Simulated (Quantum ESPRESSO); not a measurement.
**Carriers in BP**

Wanted: the gap, valleys, effective masses and constant-relaxation-time transport of BP.

Method: DFT LDA, scalar-relativistic, plane waves, GBRV ultrasoft pseudopotentials, in Quantum ESPRESSO 7.5.

### 1. Starting point

Symmetry: F-43m, No. 216, cubic system. Conventional cell: a = 4.538 Å, b = 4.538 Å, c = 4.538 Å, α = 90.00°, β = 90.00°, γ = 90.00°. B has 4 P at 1.97 Å nearest. Nearest to P lie 4 B at 1.97 Å. Farther neighbours are not listed.

### 2. A first look on a coarse mesh

A cheap first run: it tells metal from semiconductor and sets the mesh and the occupations of what follows.

Input file probe.in:

```
 &control
    calculation='scf',
    prefix='x',
    outdir='./tmp',
    pseudo_dir='./pseudo',
    tprnfor=.true.,
    tstress=.true.,
    verbosity='high',
 /
 &system
    ibrav=0,
    nat=2,
    ntyp=2,
    ecutwfc=40.0,
    ecutrho=240.0,
    occupations='smearing',
    smearing='gaussian',
    degauss=0.01,
 /
 &electrons
    conv_thr=1.0d-07,
    mixing_beta=0.7,
    electron_maxstep=100,
 /
ATOMIC_SPECIES
 B      10.8100  B.upf
 P      30.9738  P.upf
CELL_PARAMETERS angstrom
     0.000000000    2.269000000    2.269000000
     2.269000000    0.000000000    2.269000000
     2.269000000    2.269000000    0.000000000
ATOMIC_POSITIONS crystal
 B      0.000000000   0.000000000   0.000000000
 P      0.250000000   0.250000000   0.250000000
K_POINTS automatic
 6 6 6 0 0 0
```

The run is started by

```bash
> OMP_NUM_THREADS=1 mpirun -n 4 pw.x -nk 4 -in probe.in > probe.out
```

Output:

```text
Program PWSCF v.7.5

     This program is part of the open-source Quantum ESPRESSO suite
     for quantum simulation of materials; please cite
         "P. Giannozzi et al., J. Phys.:Condens. Matter 21 395502 (2009);
         "P. Giannozzi et al., J. Phys.:Condens. Matter 29 465901 (2017);
         "P. Giannozzi et al., J. Chem. Phys. 152 154105 (2020);
     in publications or presentations arising from this work. More details at

     Message from routine setup:
     using ibrav=0 with symmetry is DISCOURAGED, use correct ibrav instead

     G-vector sticks info
     --------------------
     sticks:   dense  smooth     PW     G-vecs:    dense   smooth      PW
     Sum         595     409    127                 9841     5329     965

     Using Slab Decomposition

     bravais-lattice index     =            0
     lattice parameter (alat)  =       6.0638  a.u.
     unit-cell volume          =     157.6631 (a.u.)^3
     number of atoms/cell      =            2
     number of atomic types    =            2
     number of electrons       =         8.00
     number of Kohn-Sham states=            8
     kinetic-energy cutoff     =      40.0000  Ry
     charge density cutoff     =     240.0000  Ry
     scf convergence threshold =      1.0E-07
     mixing beta               =       0.7000
     number of iterations used =            8  plain     mixing
     Exchange-correlation=  SLA  PZ   NOGX NOGC
                           (   1   1   0   0   0   0   0)

     celldm(1)=   6.063849  celldm(2)=   0.000000  celldm(3)=   0.000000
     celldm(4)=   0.000000  celldm(5)=   0.000000  celldm(6)=   0.000000

     crystal axes: (cart. coord. in units of alat)
               a(1) = (   0.000000   0.707107   0.707107 )
               a(2) = (   0.707107   0.000000   0.707107 )
               a(3) = (   0.707107   0.707107   0.000000 )

     reciprocal axes: (cart. coord. in units 2 pi/alat)
               b(1) = ( -0.707107  0.707107  0.707107 )
               b(2) = (  0.707107 -0.707107  0.707107 )
               b(3) = (  0.707107  0.707107 -0.707107 )

     PseudoPot. # 1 for B  read from file:
     ./pseudo/B.upf
     Pseudo is Ultrasoft + core correction, Zval =  3.0
     Using radial grid of  781 points,  4 beta functions with:
                l(1) =   0
                l(2) =   0
                l(3) =   1
                l(4) =   1
     Q(r) pseudized with  8 coefficients,  rinner =    1.100   1.100   1.100

     PseudoPot. # 2 for P  read from file:
     ./pseudo/P.upf
     Pseudo is Ultrasoft + core correction, Zval =  5.0
     Using radial grid of  903 points,  6 beta functions with:
                l(1) =   0
                l(2) =   0
                l(3) =   1
                l(4) =   1
                l(5) =   2
                l(6) =   2
     Q(r) pseudized with  8 coefficients,  rinner =    1.300   1.300   1.300
                                                       1.300   1.300

     atomic species   valence    mass     pseudopotential
     B                 3.00    10.81000     B ( 1.00)
     P                 5.00    30.97380     P ( 1.00)

     24 Sym. Ops. (no inversion) found

                                    s                        frac. trans.

      isym =  1     identity

 cryst.   s( 1) = (     1          0          0      )
                  (     0          1          0      )
                  (     0          0          1      )

 cart.    s( 1) = (  1.0000000 -0.0000000  0.0000000 )
                  ( -0.0000000  1.0000000  0.0000000 )
                  ( -0.0000000  0.0000000  1.0000000 )

      isym =  2     180 deg rotation - cart. axis [0,0,1]

 cryst.   s( 2) = (     0          1         -1      )
                  (     1          0         -1      )
                  (     0          0         -1      )

 cart.    s( 2) = ( -1.0000000  0.0000000  0.0000000 )
                  (  0.0000000 -1.0000000  0.0000000 )
                  (  0.0000000 -0.0000000  1.0000000 )

      isym =  3     180 deg rotation - cart. axis [0,1,0]

 cryst.   s( 3) = (     0         -1          1      )
                  (     0         -1          0      )
                  (     1         -1          0      )

 cart.    s( 3) = ( -1.0000000 -0.0000000 -0.0000000 )
                  (  0.0000000  1.0000000 -0.0000000 )
                  (  0.0000000  0.0000000 -1.0000000 )

      isym =  4     180 deg rotation - cart. axis [1,0,0]

 cryst.   s( 4) = (    -1          0          0      )
                  (    -1          0          1      )
                  (    -1          1          0      )

 cart.    s( 4) = (  1.0000000  0.0000000 -0.0000000 )
                  ( -0.0000000 -1.0000000 -0.0000000 )
                  ( -0.0000000 -0.0000000 -1.0000000 )

      isym =  5     120 deg rotation - cart. axis [-1,-1,-1]

 cryst.   s( 5) = (     0          0          1      )
[...]
cart.    s( 5) = (  0.0000000  1.0000000 -0.0000000 )
[...]
isym =  6     120 deg rotation - cart. axis [-1,1,1]

 cryst.   s( 6) = (     1         -1          0      )
[...]
cart.    s( 6) = ( -0.0000000 -1.0000000 -0.0000000 )
[...]
isym =  7     120 deg rotation - cart. axis [1,1,-1]

 cryst.   s( 7) = (    -1          1          0      )
[...]
cart.    s( 7) = ( -0.0000000  1.0000000  0.0000000 )
[...]
isym =  8     120 deg rotation - cart. axis [1,-1,1]

 cryst.   s( 8) = (     0          0         -1      )
[...]
cart.    s( 8) = (  0.0000000 -1.0000000  0.0000000 )
[...]
isym =  9     120 deg rotation - cart. axis [1,1,1]

 cryst.   s( 9) = (     0          1          0      )
[...]
cart.    s( 9) = ( -0.0000000  0.0000000  1.0000000 )
[...]
isym = 10     120 deg rotation - cart. axis [-1,1,-1]

 cryst.   s(10) = (    -1          0          1      )
[...]
cart.    s(10) = (  0.0000000 -0.0000000  1.0000000 )
[...]
isym = 11     120 deg rotation - cart. axis [1,-1,-1]

 cryst.   s(11) = (     1          0         -1      )
[...]
cart.    s(11) = (  0.0000000  0.0000000 -1.0000000 )
[...]
isym = 12     120 deg rotation - cart. axis [-1,-1,1]

 cryst.   s(12) = (     0         -1          0      )
[...]
cart.    s(12) = ( -0.0000000 -0.0000000 -1.0000000 )
[...]
isym = 13     inv. 180 deg rotation - cart. axis [1,1,0]

[...]
occupation numbers
     1.0000   1.0000   1.0000   1.0000   0.0000   0.0000   0.0000   0.0000

          k = 0.1179 0.1179-0.1179 (   661 PWs)   bands (ev):

    -5.8858   6.1980   8.3570   8.3570  12.9976  13.2886  13.2886  17.6234

     occupation numbers
     1.0000   1.0000   1.0000   1.0000   0.0000   0.0000   0.0000   0.0000

          k = 0.2357 0.2357-0.2357 (   658 PWs)   bands (ev):

    -4.4688   2.3114   7.5577   7.5577  12.8916  13.8306  13.8306  18.9492

     occupation numbers
     1.0000   1.0000   1.0000   1.0000   0.0000   0.0000   0.0000   0.0000

          k =-0.3536-0.3536 0.3536 (   652 PWs)   bands (ev):

    -3.0526   0.0039   7.2700   7.2700  12.7833  13.6831  13.6831  18.9402

     occupation numbers
     1.0000   1.0000   1.0000   1.0000   0.0000   0.0000   0.0000   0.0000

          k = 0.2357 0.0000-0.0000 (   673 PWs)   bands (ev):

    -5.7191   7.1163   7.2900   7.2900  11.4076  14.8277  14.8277  15.8414

     occupation numbers
     1.0000   1.0000   1.0000   1.0000   0.0000   0.0000   0.0000   0.0000

          k = 0.3536 0.1179-0.1179 (   675 PWs)   bands (ev):

    -4.5967   3.7332   6.4950   6.5085  11.9035  15.1423  15.5856  15.8937

     occupation numbers
     1.0000   1.0000   1.0000   1.0000   0.0000   0.0000   0.0000   0.0000

          k =-0.2357-0.4714 0.4714 (   678 PWs)   bands (ev):

    -2.9056   0.7096   5.4531   6.4487  12.2461  15.3216  15.4101  17.8436

     occupation numbers
     1.0000   1.0000   1.0000   1.0000   0.0000   0.0000   0.0000   0.0000

          k =-0.1179-0.3536 0.3536 (   672 PWs)   bands (ev):

    -3.4570   1.5530   5.0009   7.1332  12.9066  14.7752  15.2572  18.7465

     occupation numbers
     1.0000   1.0000   1.0000   1.0000   0.0000   0.0000   0.0000   0.0000

          k = 0.0000-0.2357 0.2357 (   662 PWs)   bands (ev):

[...]
occupation numbers
[...]
k = 0.4714 0.0000-0.0000 (   680 PWs)   bands (ev):

[...]
occupation numbers
[...]
k =-0.1179-0.5893 0.5893 (   674 PWs)   bands (ev):

[...]
occupation numbers
[...]
k =-0.0000-0.4714 0.4714 (   680 PWs)   bands (ev):

[...]
occupation numbers
[...]
k =-0.7071 0.0000 0.0000 (   692 PWs)   bands (ev):

    -1.5565   0.5308   4.9101   4.9101  10.3173  10.5575  20.9677  20.9677

     occupation numbers
     1.0000   1.0000   1.0000   1.0000   0.0000   0.0000   0.0000   0.0000

          k =-0.2357-0.4714 0.7071 (   670 PWs)   bands (ev):

    -3.2491   2.5532   4.0115   5.7545  12.9587  14.4448  15.4571  18.4259

     occupation numbers
     1.0000   1.0000   1.0000   1.0000   0.0000   0.0000   0.0000   0.0000

          k =-0.1179-0.3536 0.5893 (   682 PWs)   bands (ev):

    -1.9481   0.9628   3.5255   5.0361  13.4364  14.6734  17.5142  18.0903

     occupation numbers
     1.0000   1.0000   1.0000   1.0000   0.0000   0.0000   0.0000   0.0000

          k =-0.7071 0.2357 0.0000 (   682 PWs)   bands (ev):

    -1.3521   0.9053   3.7085   3.8226  12.7927  13.3628  18.0653  18.6766

     occupation numbers
     1.0000   1.0000   1.0000   1.0000   0.0000   0.0000   0.0000   0.0000

     the Fermi energy is     9.6417 ev

!    total energy              =     -22.00833858 Ry
     estimated scf accuracy    <          5.8E-09 Ry
     smearing contrib. (-TS)   =      -0.00000000 Ry
     internal energy E=F+TS    =     -22.00833858 Ry

     The total energy is F=E-TS. E is the sum of the following terms:
     one-electron contribution =       6.69659575 Ry
     hartree contribution      =       1.26204259 Ry
     xc contribution           =      -8.98373737 Ry
     ewald contribution        =     -20.98323955 Ry

     convergence has been achieved in   6 iterations

     Forces acting on atoms (cartesian axes, Ry/au):

     atom    1 type  1   force =    -0.00000000   -0.00000000   -0.00000000
     atom    2 type  2   force =     0.00000000    0.00000000    0.00000000
     The non-local contrib.  to forces
     atom    1 type  1   force =     0.00000000    0.00000000    0.00000000
     atom    2 type  2   force =     0.00000000    0.00000000    0.00000000
     The ionic contribution  to forces
     atom    1 type  1   force =     0.00000000   -0.00000000   -0.00000000
     atom    2 type  2   force =    -0.00000000   -0.00000000   -0.00000000
     The local contribution  to forces
     atom    1 type  1   force =    -0.00000000    0.00000000   -0.00000000
     atom    2 type  2   force =     0.00000000   -0.00000000   -0.00000000
     The core correction contribution to forces
     atom    1 type  1   force =    -0.00000000    0.00000000    0.00000000
     atom    2 type  2   force =     0.00000000    0.00000000   -0.00000000
     The Hubbard contrib.    to forces
     atom    1 type  1   force =     0.00000000    0.00000000    0.00000000
     atom    2 type  2   force =     0.00000000    0.00000000    0.00000000
     The SCF correction term to forces
     atom    1 type  1   force =    -0.00000000    0.00000000    0.00000000
     atom    2 type  2   force =    -0.00000000    0.00000000   -0.00000000

     Total force =     0.000000     Total SCF correction =     0.000000

     Computing stress (Cartesian axis) and pressure

          total   stress  (Ry/bohr**3)                   (kbar)     P=      -48.05
  -0.00032667   0.00000000  -0.00000000          -48.05        0.00       -0.00
   0.00000000  -0.00032667  -0.00000000            0.00      -48.05       -0.00
  -0.00000000  -0.00000000  -0.00032667           -0.00       -0.00      -48.05

     kinetic stress (kbar)   5532.61      0.00      0.00
                                0.00   5532.61      0.00
                                0.00      0.00   5532.61

     local   stress (kbar)   -876.60     -0.00     -0.00
                               -0.00   -876.60      0.00
                               -0.00      0.00   -876.60

     nonloc. stress (kbar)   3395.95      0.00     -0.00
                                0.00   3395.95     -0.00
                               -0.00      0.00   3395.95

     hartree stress (kbar)    392.51     -0.00      0.00
                               -0.00    392.51     -0.00
                                0.00     -0.00    392.51

     exc-cor stress (kbar)   1180.57      0.00      0.00
                                0.00   1180.57      0.00
                                0.00      0.00   1180.57

     corecor stress (kbar)  -3147.07      0.00     -0.00
                                0.00  -3147.07     -0.00
                               -0.00     -0.00  -3147.07

     ewald   stress (kbar)  -6526.03      0.00      0.00
                                0.00  -6526.03      0.00
                                0.00      0.00  -6526.03

     hubbard stress (kbar)      0.00      0.00      0.00
                                0.00      0.00      0.00
                                0.00      0.00      0.00

     DFT-D   stress (kbar)      0.00      0.00      0.00
[...]
XDM     stress (kbar)      0.00      0.00      0.00
[...]
dft-nl  stress (kbar)      0.00      0.00      0.00
                                0.00      0.00      0.00
                                0.00      0.00      0.00

     TS-vdW  stress (kbar)      0.00      0.00      0.00
                                0.00      0.00      0.00
                                0.00      0.00      0.00

     MDB     stress (kbar)      0.00      0.00      0.00
                                0.00      0.00      0.00
                                0.00      0.00      0.00

     3D-RISM stress (kbar)      0.00      0.00      0.00
                                0.00      0.00      0.00
                                0.00      0.00      0.00

     Writing all to output data dir ./tmp/x.save/ :
     XML data file, charge density, pseudopotentials, collected wavefunctions

   JOB DONE.
```

Wall time 1.5 s (4 MPI ranks of Intel Xeon Platinum 8375C at 2.90GHz (Ice Lake), shared host); peak memory 0.08 GiB; 5.5 s of CPU time.

A gap read on the k-mesh alone can miss the band edges.

This step gave:

* free energy: -299.4387 eV
* energy per atom: -149.7194 eV
* volume per atom: 11.68 Å³
* pressure: -4.805 GPa
* gap on the ground-state mesh: 1.298 eV

The cell starts stretched (-4.8 GPa), and the mesh shows a gap of 1.30 eV.

(Continued in part 2 of 5.)

[Launcher and loader lines and one remark on files are left out of these logs.]

[Logs are printed without paths, hosts, clocks, repeated set-up lines and the standing remarks that a program may print on its own settings, such as how far it seeks lower states.]

[Hosts, paths, dates, database ids (printed as entryN), source tags and the programs' standing remarks are cut or masked in the printed files.]
